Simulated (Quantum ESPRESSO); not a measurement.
# PbS (Galena): converging a phonon run, part 3 of 7

Wanted: convergence of the phonon frequencies of PbS (Galena).

Quantum ESPRESSO 7.5; DFT LDA, scalar-relativistic, plane waves, PseudoDojo norm-conserving pseudopotentials.

So far. Step 15 (Linear response at Γ, cutoff 56 Ry): The highest optical mode lies at 69.4 cm⁻¹, +0.3 from the run before. Step 17 (Zone-centre response, cutoff 70 Ry): The highest optical mode lies at 69.4 cm⁻¹, +0.0 from the run before. The relaxed cell has a = 5.846 Å (conventional setting).

The database entry behind the starting cell differs from later determinations by our own check (about 0.1 % short), so it need not match the best structure at ambient conditions.

## 18. The series together: ecutwfc

No sum rule. Series, by row:

| ecutwfc (Ry) | mode 1 (cm⁻¹) | mode 2 (cm⁻¹) | mode 3 (cm⁻¹) | mode 4 (cm⁻¹) | mode 5 (cm⁻¹) | mode 6 (cm⁻¹) | pressure (GPa) | CPU time (s) |
| --- | --- | --- | --- | --- | --- | --- | --- | --- |
| 20 | 1.03 | 1.03 | 1.03 | 101.3 | 101.3 | 101.3 | -406.6 | 148.3 |
| 28 | 1.35 | 1.35 | 1.35 | 58.45 | 58.45 | 58.45 | -138 | 269 |
| 36 | -0.69 | -0.69 | -0.69 | 71.28 | 71.28 | 71.28 | -26.5 | 318.2 |
| 45 | -1.11 | -1.11 | -1.11 | 69.01 | 69.01 | 69.01 | -1.66 | 506.7 |
| 56 | -1.28 | -1.28 | -1.28 | 69.36 | 69.36 | 69.36 | -0.01 | 674.8 |
| 70 | -1.21 | -1.21 | -1.21 | 69.39 | 69.39 | 69.39 | 0 | 1117 |

Shifts of the modes along the series. Frequency less that of the tightest run, optical mode 1 against ecutwfc:

| ecutwfc (Ry) | frequency less that of the tightest run, optical mode 1 (cm⁻¹) |
| --- | --- |
| 20.0 | 31.9 |
| 28.0 | -10.9 |
| 36.0 | 1.89 |
| 45.0 | -0.38 |
| 56.0 | -0.03 |
| 70.0 | 0 |

The optical modes lie up to 32.0 cm⁻¹ from the reference run of the series, and 0.03 cm⁻¹ in the run next to it. These are the frequencies of ph.x before the sum rule.

## 19. Self-consistent run for the response, k mesh 2×2×2

The input, scf.in:

```
&control
   calculation = 'scf'
   prefix = 'x'
   outdir = './tmp'
   pseudo_dir = './pseudo'
   tprnfor = .true.
   tstress = .true.
/
&system
   ibrav = 2
   celldm(1) = 11.04818726
   nat = 2
   ntyp = 2
   ecutwfc = 56.0
   occupations = 'smearing'
   smearing = 'gaussian'
   degauss = 0.002
/
&electrons
   conv_thr = 1.0d-12
   mixing_beta = 0.7
   electron_maxstep = 100
/
ATOMIC_SPECIES
 Pb    207.2000  Pb.upf
 S      32.0600  S.upf
ATOMIC_POSITIONS crystal
 Pb     0.000000000   0.000000000   0.000000000
 S      0.500000000   0.500000000   0.500000000
K_POINTS automatic
 2 2 2 0 0 0
```

Run with:

```sh
> OMP_NUM_THREADS=1 mpirun -n 8 pw.x -nk 2 -in scf.in > scf.out
```

What it wrote:

```text
[banners, grids, parts of the stress and lines that vanish by symmetry left out]
[banner, memory and clock lines left out]
Program PWSCF v.7.5

[...]
kinetic-energy cutoff     =      56.0000  Ry
     charge density cutoff     =     224.0000  Ry
     scf convergence threshold =      1.0E-12
[...]
Exchange-correlation= SLA  PW   NOGX NOGC
                           (   1   4   0   0   0   0   0)
[...]
48 Sym. Ops., with inversion, found
[...]
number of k points=     3  Gaussian smearing, width (Ry)=  0.0020
[...]
End of self-consistent calculation
[...]
the Fermi energy is     9.1851 ev
!    total energy              =    -162.60595103 Ry
[...]
convergence has been achieved in  14 iterations
[...]
atom    1 type  1   force =     0.00000000    0.00000000   -0.00000000
     atom    2 type  2   force =     0.00000000    0.00000000    0.00000000
     Total force =     0.000000     Total SCF correction =     0.000000
[...]
total   stress  (Ry/bohr**3)                   (kbar)     P=       27.30
[...]
XML data file, charge density, pseudopotentials, collected wavefunctions
```

Elapsed: 1.1 s, on 8 MPI ranks of Arm Neoverse V2, shared host.

## 20. Zone-centre response, k mesh 2×2×2

The response is a sum over the zone, so the k mesh is scanned at a fixed cell.

It starts from a fresh copy of the ground state of step 19.

The input, ph.in:

```
phonons
&inputph
   prefix = 'x'
   outdir = './tmp'
   fildyn = 's.dyn'
   tr2_ph = 1.0d-18
   alpha_mix(1) = 0.4
   nmix_ph = 8
/
0.000000000000 0.000000000000 0.000000000000
```

Run with:

```sh
> OMP_NUM_THREADS=1 mpirun -n 8 ph.x -nk 2 -in ph.in > ph.out
```

What it wrote:

```text
[banners, grids, parts of the stress and lines that vanish by symmetry left out]
[banner, memory and clock lines left out]
Program PHONON v.7.5

[...]
Exchange-correlation= PW
                           (   1   4   0   0   0   0   0)
[...]
kinetic-energy cut-off    =      56.0000  Ry
     charge density cut-off    =     224.0000  Ry
     convergence threshold     =      1.0E-18
[...]
Exchange-correlation= PW
                           (   1   4   0   0   0   0   0)
[...]
q = (   0.0000000   0.0000000   0.0000000 )
     49 Sym.Ops. (with q -> -q+G )
     G cutoff =  692.5806  (   4799 G-vectors)     FFT grid: ( 40, 40, 40)
     number of k points=     3  Gaussian smearing, width (Ry)=  0.0020
[...]
Mode symmetry, O_h (m-3m)  point group:
[...]
Representation #   1 modes #   1   2   3
[...]
End of self-consistent calculation
     Convergence has been achieved
     Representation #   2 modes #   4   5   6
[...]
End of self-consistent calculation
     Convergence has been achieved
[...]
q = (    0.000000000   0.000000000   0.000000000 )
[...]
freq (    1) =     -12.893612 [THz] =    -430.084588 [cm-1]
     freq (    2) =     -12.893612 [THz] =    -430.084588 [cm-1]
     freq (    3) =     -12.893612 [THz] =    -430.084588 [cm-1]
     freq (    4) =      -0.029701 [THz] =      -0.990733 [cm-1]
     freq (    5) =      -0.029701 [THz] =      -0.990733 [cm-1]
     freq (    6) =      -0.029701 [THz] =      -0.990733 [cm-1]
[...]
Mode symmetry, O_h (m-3m)  point group:
     freq (   1-   3) =       -430.1  [cm-1]   --> T_1u G_15  G_4- I
     freq (   4-   6) =         -1.0  [cm-1]   --> T_1u G_15  G_4- I
```

Wall time 8.8 s (8 MPI ranks); 70 s of CPU time.

## 21. Self-consistent run for the response, k mesh 3×3×3

scf.in, as its differences from that of step 19:

```diff
@@ -30,2 +30,2 @@
 K_POINTS automatic
- 2 2 2 0 0 0
+ 3 3 3 0 0 0
```

Run with:

```sh
> OMP_NUM_THREADS=1 mpirun -n 8 pw.x -nk 4 -in scf.in > scf.out
```

What it wrote:

```text
[banners, grids, parts of the stress and lines that vanish by symmetry left out]
[banner, memory and clock lines left out]
Program PWSCF v.7.5

[...]
kinetic-energy cutoff     =      56.0000  Ry
     charge density cutoff     =     224.0000  Ry
     scf convergence threshold =      1.0E-12
[...]
Exchange-correlation= SLA  PW   NOGX NOGC
                           (   1   4   0   0   0   0   0)
[...]
48 Sym. Ops., with inversion, found
[...]
number of k points=     4  Gaussian smearing, width (Ry)=  0.0020
[...]
End of self-consistent calculation
[...]
the Fermi energy is     8.8626 ev
!    total energy              =    -162.72823390 Ry
[...]
convergence has been achieved in   9 iterations
[...]
atom    1 type  1   force =    -0.00000000    0.00000000   -0.00000000
     atom    2 type  2   force =     0.00000000   -0.00000000    0.00000000
     Total force =     0.000000     Total SCF correction =     0.000000
[...]
total   stress  (Ry/bohr**3)                   (kbar)     P=      -12.90
[...]
XML data file, charge density, pseudopotentials, collected wavefunctions
```

The job ended after 1.1 s (8 MPI ranks; 7.9 s of CPU time).

## 22. Zone-centre response, k mesh 3×3×3

It starts from a fresh copy of the ground state of step 21.

ph.in is that of step 20.

Run with:

```sh
> OMP_NUM_THREADS=1 mpirun -n 8 ph.x -nk 4 -in ph.in > ph.out
```

What it wrote:

```text
[banners, grids, parts of the stress and lines that vanish by symmetry left out]
[banner, memory and clock lines left out]
Program PHONON v.7.5

[...]
Exchange-correlation= PW
                           (   1   4   0   0   0   0   0)
[...]
kinetic-energy cut-off    =      56.0000  Ry
     charge density cut-off    =     224.0000  Ry
     convergence threshold     =      1.0E-18
[...]
Exchange-correlation= PW
                           (   1   4   0   0   0   0   0)
[...]
q = (   0.0000000   0.0000000   0.0000000 )
     49 Sym.Ops. (with q -> -q+G )
     G cutoff =  692.5806  (   9598 G-vectors)     FFT grid: ( 40, 40, 40)
     number of k points=     4  Gaussian smearing, width (Ry)=  0.0020
[...]
Mode symmetry, O_h (m-3m)  point group:
[...]
Representation #   1 modes #   1   2   3
[...]
End of self-consistent calculation
     Convergence has been achieved
     Representation #   2 modes #   4   5   6
[...]
End of self-consistent calculation
     Convergence has been achieved
[...]
q = (    0.000000000   0.000000000   0.000000000 )
[...]
freq (    1) =       0.032600 [THz] =       1.087426 [cm-1]
     freq (    2) =       0.032600 [THz] =       1.087426 [cm-1]
     freq (    3) =       0.032600 [THz] =       1.087426 [cm-1]
     freq (    4) =       1.626343 [THz] =      54.248961 [cm-1]
     freq (    5) =       1.626343 [THz] =      54.248961 [cm-1]
     freq (    6) =       1.626343 [THz] =      54.248961 [cm-1]
[...]
Mode symmetry, O_h (m-3m)  point group:
     freq (   1-   3) =          1.1  [cm-1]   --> T_1u G_15  G_4- I
     freq (   4-   6) =         54.2  [cm-1]   --> T_1u G_15  G_4- I
```

Elapsed: 8.7 s, on 8 MPI ranks; 68 s of CPU time.

## 23. Self-consistent run for the response, k mesh 4×4×4

scf.in, as its differences from that of step 21:

```diff
@@ -30,2 +30,2 @@
 K_POINTS automatic
- 3 3 3 0 0 0
+ 4 4 4 0 0 0
```

Run with:

```sh
> OMP_NUM_THREADS=1 mpirun -n 8 pw.x -nk 8 -in scf.in > scf.out
```

What it wrote:

```text
[banners, grids, parts of the stress and lines that vanish by symmetry left out]
[banner, memory and clock lines left out]
Program PWSCF v.7.5

[...]
kinetic-energy cutoff     =      56.0000  Ry
     charge density cutoff     =     224.0000  Ry
     scf convergence threshold =      1.0E-12
[...]
Exchange-correlation= SLA  PW   NOGX NOGC
                           (   1   4   0   0   0   0   0)
[...]
48 Sym. Ops., with inversion, found
[...]
number of k points=     8  Gaussian smearing, width (Ry)=  0.0020
[...]
End of self-consistent calculation
[...]
the Fermi energy is     9.1689 ev
!    total energy              =    -162.71679555 Ry
[...]
convergence has been achieved in  10 iterations
[...]
atom    1 type  1   force =     0.00000000    0.00000000    0.00000000
     atom    2 type  2   force =     0.00000000   -0.00000000   -0.00000000
     Total force =     0.000000     Total SCF correction =     0.000000
[...]
total   stress  (Ry/bohr**3)                   (kbar)     P=        0.63
[...]
XML data file, charge density, pseudopotentials, collected wavefunctions
```

It took 1.6 s on 8 MPI ranks.

## 24. Zone-centre response, k mesh 4×4×4

It starts from a fresh copy of the ground state of step 23.

ph.in is that of step 22.

Run with:

```sh
> OMP_NUM_THREADS=1 mpirun -n 8 ph.x -nk 8 -in ph.in > ph.out
```

What it wrote:

```text
[banners, grids, parts of the stress and lines that vanish by symmetry left out]
[banner, memory and clock lines left out]
Program PHONON v.7.5

[...]
Exchange-correlation= PW
                           (   1   4   0   0   0   0   0)
[...]
kinetic-energy cut-off    =      56.0000  Ry
     charge density cut-off    =     224.0000  Ry
     convergence threshold     =      1.0E-18
[...]
Exchange-correlation= PW
                           (   1   4   0   0   0   0   0)
[...]
q = (   0.0000000   0.0000000   0.0000000 )
     49 Sym.Ops. (with q -> -q+G )
     G cutoff =  692.5806  (  19195 G-vectors)     FFT grid: ( 40, 40, 40)
     number of k points=     8  Gaussian smearing, width (Ry)=  0.0020
[...]
Mode symmetry, O_h (m-3m)  point group:
[...]
Representation #   1 modes #   1   2   3
[...]
End of self-consistent calculation
     Convergence has been achieved
     Representation #   2 modes #   4   5   6
[...]
End of self-consistent calculation
     Convergence has been achieved
[...]
q = (    0.000000000   0.000000000   0.000000000 )
[...]
freq (    1) =      -6.286945 [THz] =    -209.709908 [cm-1]
     freq (    2) =      -6.286945 [THz] =    -209.709908 [cm-1]
     freq (    3) =      -6.286945 [THz] =    -209.709908 [cm-1]
     freq (    4) =      -0.035602 [THz] =      -1.187557 [cm-1]
     freq (    5) =      -0.035602 [THz] =      -1.187557 [cm-1]
     freq (    6) =      -0.035602 [THz] =      -1.187557 [cm-1]
[...]
Mode symmetry, O_h (m-3m)  point group:
     freq (   1-   3) =       -209.7  [cm-1]   --> T_1u G_15  G_4- I
     freq (   4-   6) =         -1.2  [cm-1]   --> T_1u G_15  G_4- I
```

The job ended after 13 s (8 MPI ranks; 1.7 min of CPU time).

## 25. Self-consistent run for the response, k mesh 6×6×6

scf.in, as its differences from that of step 23:

```diff
@@ -30,2 +30,2 @@
 K_POINTS automatic
- 4 4 4 0 0 0
+ 6 6 6 0 0 0
```

Run with:

```sh
> OMP_NUM_THREADS=1 mpirun -n 8 pw.x -nk 8 -in scf.in > scf.out
```

What it wrote:

```text
[banners, grids, parts of the stress and lines that vanish by symmetry left out]
[banner, memory and clock lines left out]
Program PWSCF v.7.5

[...]
kinetic-energy cutoff     =      56.0000  Ry
     charge density cutoff     =     224.0000  Ry
     scf convergence threshold =      1.0E-12
[...]
Exchange-correlation= SLA  PW   NOGX NOGC
                           (   1   4   0   0   0   0   0)
[...]
48 Sym. Ops., with inversion, found
[...]
number of k points=    16  Gaussian smearing, width (Ry)=  0.0020
[...]
End of self-consistent calculation
[...]
the Fermi energy is     9.1698 ev
!    total energy              =    -162.71810030 Ry
[...]
convergence has been achieved in  11 iterations
[...]
atom    1 type  1   force =     0.00000000    0.00000000    0.00000000
     atom    2 type  2   force =    -0.00000000   -0.00000000   -0.00000000
     Total force =     0.000000     Total SCF correction =     0.000000
[...]
total   stress  (Ry/bohr**3)                   (kbar)     P=       -0.60
[...]
XML data file, charge density, pseudopotentials, collected wavefunctions
```

Run time: 2.2 s. Hardware: 8 MPI ranks.

## 26. Zone-centre response, k mesh 6×6×6

It starts from a fresh copy of the ground state of step 25.

ph.in is that of step 24.

Run with:

```sh
> OMP_NUM_THREADS=1 mpirun -n 8 ph.x -nk 8 -in ph.in > ph.out
```

What it wrote:

```text
[banners, grids, parts of the stress and lines that vanish by symmetry left out]
[banner, memory and clock lines left out]
Program PHONON v.7.5

[...]
Exchange-correlation= PW
                           (   1   4   0   0   0   0   0)
[...]
kinetic-energy cut-off    =      56.0000  Ry
     charge density cut-off    =     224.0000  Ry
     convergence threshold     =      1.0E-18
[...]
Exchange-correlation= PW
                           (   1   4   0   0   0   0   0)
[...]
q = (   0.0000000   0.0000000   0.0000000 )
     49 Sym.Ops. (with q -> -q+G )
     G cutoff =  692.5806  (  19195 G-vectors)     FFT grid: ( 40, 40, 40)
     number of k points=    16  Gaussian smearing, width (Ry)=  0.0020
[...]
Mode symmetry, O_h (m-3m)  point group:
[...]
Representation #   1 modes #   1   2   3
[...]
End of self-consistent calculation
     Convergence has been achieved
     Representation #   2 modes #   4   5   6
[...]
End of self-consistent calculation
     Convergence has been achieved
[...]
q = (    0.000000000   0.000000000   0.000000000 )
[...]
freq (    1) =      -2.940077 [THz] =     -98.070419 [cm-1]
     freq (    2) =      -2.940077 [THz] =     -98.070419 [cm-1]
     freq (    3) =      -2.940077 [THz] =     -98.070419 [cm-1]
     freq (    4) =       0.012522 [THz] =       0.417682 [cm-1]
     freq (    5) =       0.012522 [THz] =       0.417682 [cm-1]
     freq (    6) =       0.012522 [THz] =       0.417682 [cm-1]
[...]
Mode symmetry, O_h (m-3m)  point group:
     freq (   1-   3) =        -98.1  [cm-1]   --> T_1u G_15  G_4- I
     freq (   4-   6) =          0.4  [cm-1]   --> T_1u G_15  G_4- I
```

Wall time 23 s (8 MPI ranks); 3 min of CPU time.

## 27. Ground state, k mesh 8×8×8

scf.in, as its differences from that of step 25:

```diff
@@ -30,2 +30,2 @@
 K_POINTS automatic
- 6 6 6 0 0 0
+ 8 8 8 0 0 0
```

Run with:

```sh
> OMP_NUM_THREADS=1 mpirun -n 8 pw.x -nk 8 -in scf.in > scf.out
```

What it wrote:

```text
[banners, grids, parts of the stress and lines that vanish by symmetry left out]
[banner, memory and clock lines left out]
Program PWSCF v.7.5

[...]
kinetic-energy cutoff     =      56.0000  Ry
     charge density cutoff     =     224.0000  Ry
     scf convergence threshold =      1.0E-12
[...]
Exchange-correlation= SLA  PW   NOGX NOGC
                           (   1   4   0   0   0   0   0)
[...]
48 Sym. Ops., with inversion, found
[...]
number of k points=    29  Gaussian smearing, width (Ry)=  0.0020
[...]
End of self-consistent calculation
[...]
the Fermi energy is     9.1715 ev
!    total energy              =    -162.71791719 Ry
[...]
convergence has been achieved in  11 iterations
[...]
atom    1 type  1   force =     0.00000000    0.00000000    0.00000000
     atom    2 type  2   force =     0.00000000    0.00000000    0.00000000
     Total force =     0.000000     Total SCF correction =     0.000000
[...]
total   stress  (Ry/bohr**3)                   (kbar)     P=       -0.21
[...]
XML data file, charge density, pseudopotentials, collected wavefunctions
```

Elapsed: 3.4 s, on 8 MPI ranks; 26 s of CPU time.

## 28. Linear response at Γ, k mesh 8×8×8

It starts from a fresh copy of the ground state of step 27.

ph.in is that of step 26.

Run with:

```sh
> OMP_NUM_THREADS=1 mpirun -n 8 ph.x -nk 8 -in ph.in > ph.out
```

What it wrote:

```text
[banners, grids, parts of the stress and lines that vanish by symmetry left out]
[banner, memory and clock lines left out]
Program PHONON v.7.5

[...]
Exchange-correlation= PW
                           (   1   4   0   0   0   0   0)
[...]
kinetic-energy cut-off    =      56.0000  Ry
     charge density cut-off    =     224.0000  Ry
     convergence threshold     =      1.0E-18
[...]
Exchange-correlation= PW
                           (   1   4   0   0   0   0   0)
[...]
q = (   0.0000000   0.0000000   0.0000000 )
     49 Sym.Ops. (with q -> -q+G )
     G cutoff =  692.5806  (  19195 G-vectors)     FFT grid: ( 40, 40, 40)
     number of k points=    29  Gaussian smearing, width (Ry)=  0.0020
[...]
Mode symmetry, O_h (m-3m)  point group:
[...]
Representation #   1 modes #   1   2   3
[...]
End of self-consistent calculation
     Convergence has been achieved
     Representation #   2 modes #   4   5   6
[...]
End of self-consistent calculation
     Convergence has been achieved
[...]
q = (    0.000000000   0.000000000   0.000000000 )
[...]
freq (    1) =      -0.424851 [THz] =     -14.171510 [cm-1]
     freq (    2) =      -0.424851 [THz] =     -14.171510 [cm-1]
     freq (    3) =      -0.424851 [THz] =     -14.171510 [cm-1]
     freq (    4) =      -0.023134 [THz] =      -0.771670 [cm-1]
     freq (    5) =      -0.023134 [THz] =      -0.771670 [cm-1]
     freq (    6) =      -0.023134 [THz] =      -0.771670 [cm-1]
[...]
Mode symmetry, O_h (m-3m)  point group:
     freq (   1-   3) =        -14.2  [cm-1]   --> T_1u G_15  G_4- I
     freq (   4-   6) =         -0.8  [cm-1]   --> T_1u G_15  G_4- I
```

Elapsed: 38 s, on 8 MPI ranks.

## 29. Zone-centre response, k mesh 12×12×12

It starts from a fresh copy of the ground state of step 4.

ph.in is that of step 28.

What it wrote:

```text
[banners, grids, parts of the stress and lines that vanish by symmetry left out]
[banner, memory and clock lines left out]
Program PHONON v.7.5

[...]
Exchange-correlation= PW
                           (   1   4   0   0   0   0   0)
[...]
kinetic-energy cut-off    =      56.0000  Ry
     charge density cut-off    =     224.0000  Ry
     convergence threshold     =      1.0E-18
[...]
Exchange-correlation= PW
                           (   1   4   0   0   0   0   0)
[...]
q = (   0.0000000   0.0000000   0.0000000 )
     49 Sym.Ops. (with q -> -q+G )
     G cutoff =  692.5806  (  19195 G-vectors)     FFT grid: ( 40, 40, 40)
     number of k points=    72  Gaussian smearing, width (Ry)=  0.0020
[...]
Mode symmetry, O_h (m-3m)  point group:
[...]
Representation #   1 modes #   1   2   3
[...]
End of self-consistent calculation
     Convergence has been achieved
     Representation #   2 modes #   4   5   6
[...]
End of self-consistent calculation
     Convergence has been achieved
[...]
q = (    0.000000000   0.000000000   0.000000000 )
[...]
freq (    1) =      -0.038277 [THz] =      -1.276771 [cm-1]
     freq (    2) =      -0.038277 [THz] =      -1.276771 [cm-1]
     freq (    3) =      -0.038277 [THz] =      -1.276771 [cm-1]
     freq (    4) =       2.079441 [THz] =      69.362676 [cm-1]
     freq (    5) =       2.079441 [THz] =      69.362676 [cm-1]
     freq (    6) =       2.079441 [THz] =      69.362676 [cm-1]
[...]
Mode symmetry, O_h (m-3m)  point group:
     freq (   1-   3) =         -1.3  [cm-1]   --> T_1u G_15  G_4- I
     freq (   4-   6) =         69.4  [cm-1]   --> T_1u G_15  G_4- I
```

Run time: 79 s. Hardware: 8 MPI ranks.

The highest optical mode lies at 69.4 cm⁻¹, +83.5 from the run before.

## 30. Ground state, k mesh 16×16×16

scf.in, as its differences from that of step 27:

```diff
@@ -30,2 +30,2 @@
 K_POINTS automatic
- 8 8 8 0 0 0
+ 16 16 16 0 0 0
```

Run with:

```sh
> OMP_NUM_THREADS=1 mpirun -n 8 pw.x -nk 8 -in scf.in > scf.out
```

What it wrote:

```text
[banners, grids, parts of the stress and lines that vanish by symmetry left out]
[banner, memory and clock lines left out]
Program PWSCF v.7.5

[...]
kinetic-energy cutoff     =      56.0000  Ry
     charge density cutoff     =     224.0000  Ry
     scf convergence threshold =      1.0E-12
[...]
Exchange-correlation= SLA  PW   NOGX NOGC
                           (   1   4   0   0   0   0   0)
[...]
48 Sym. Ops., with inversion, found
[...]
number of k points=   145  Gaussian smearing, width (Ry)=  0.0020
[...]
End of self-consistent calculation
[...]
the Fermi energy is     9.1721 ev
!    total energy              =    -162.71784822 Ry
[...]
convergence has been achieved in  11 iterations
[...]
atom    1 type  1   force =     0.00000000    0.00000000   -0.00000000
     atom    2 type  2   force =     0.00000000    0.00000000   -0.00000000
     Total force =     0.000000     Total SCF correction =     0.000000
[...]
total   stress  (Ry/bohr**3)                   (kbar)     P=       -0.06
[...]
XML data file, charge density, pseudopotentials, collected wavefunctions
```

The job ended after 12 s (8 MPI ranks).

(Continued in part 4 of 7.)

[Host names and launcher messages were left out of these logs when they were recorded.]

[Logs are printed without paths, hosts, clocks, repeated set-up lines and the standing remarks that a program may print on its own settings, such as how far it seeks lower states.]

[Hosts, paths, dates, database ids (printed as entryN), source tags and the programs' standing remarks are cut or masked in the printed files.]
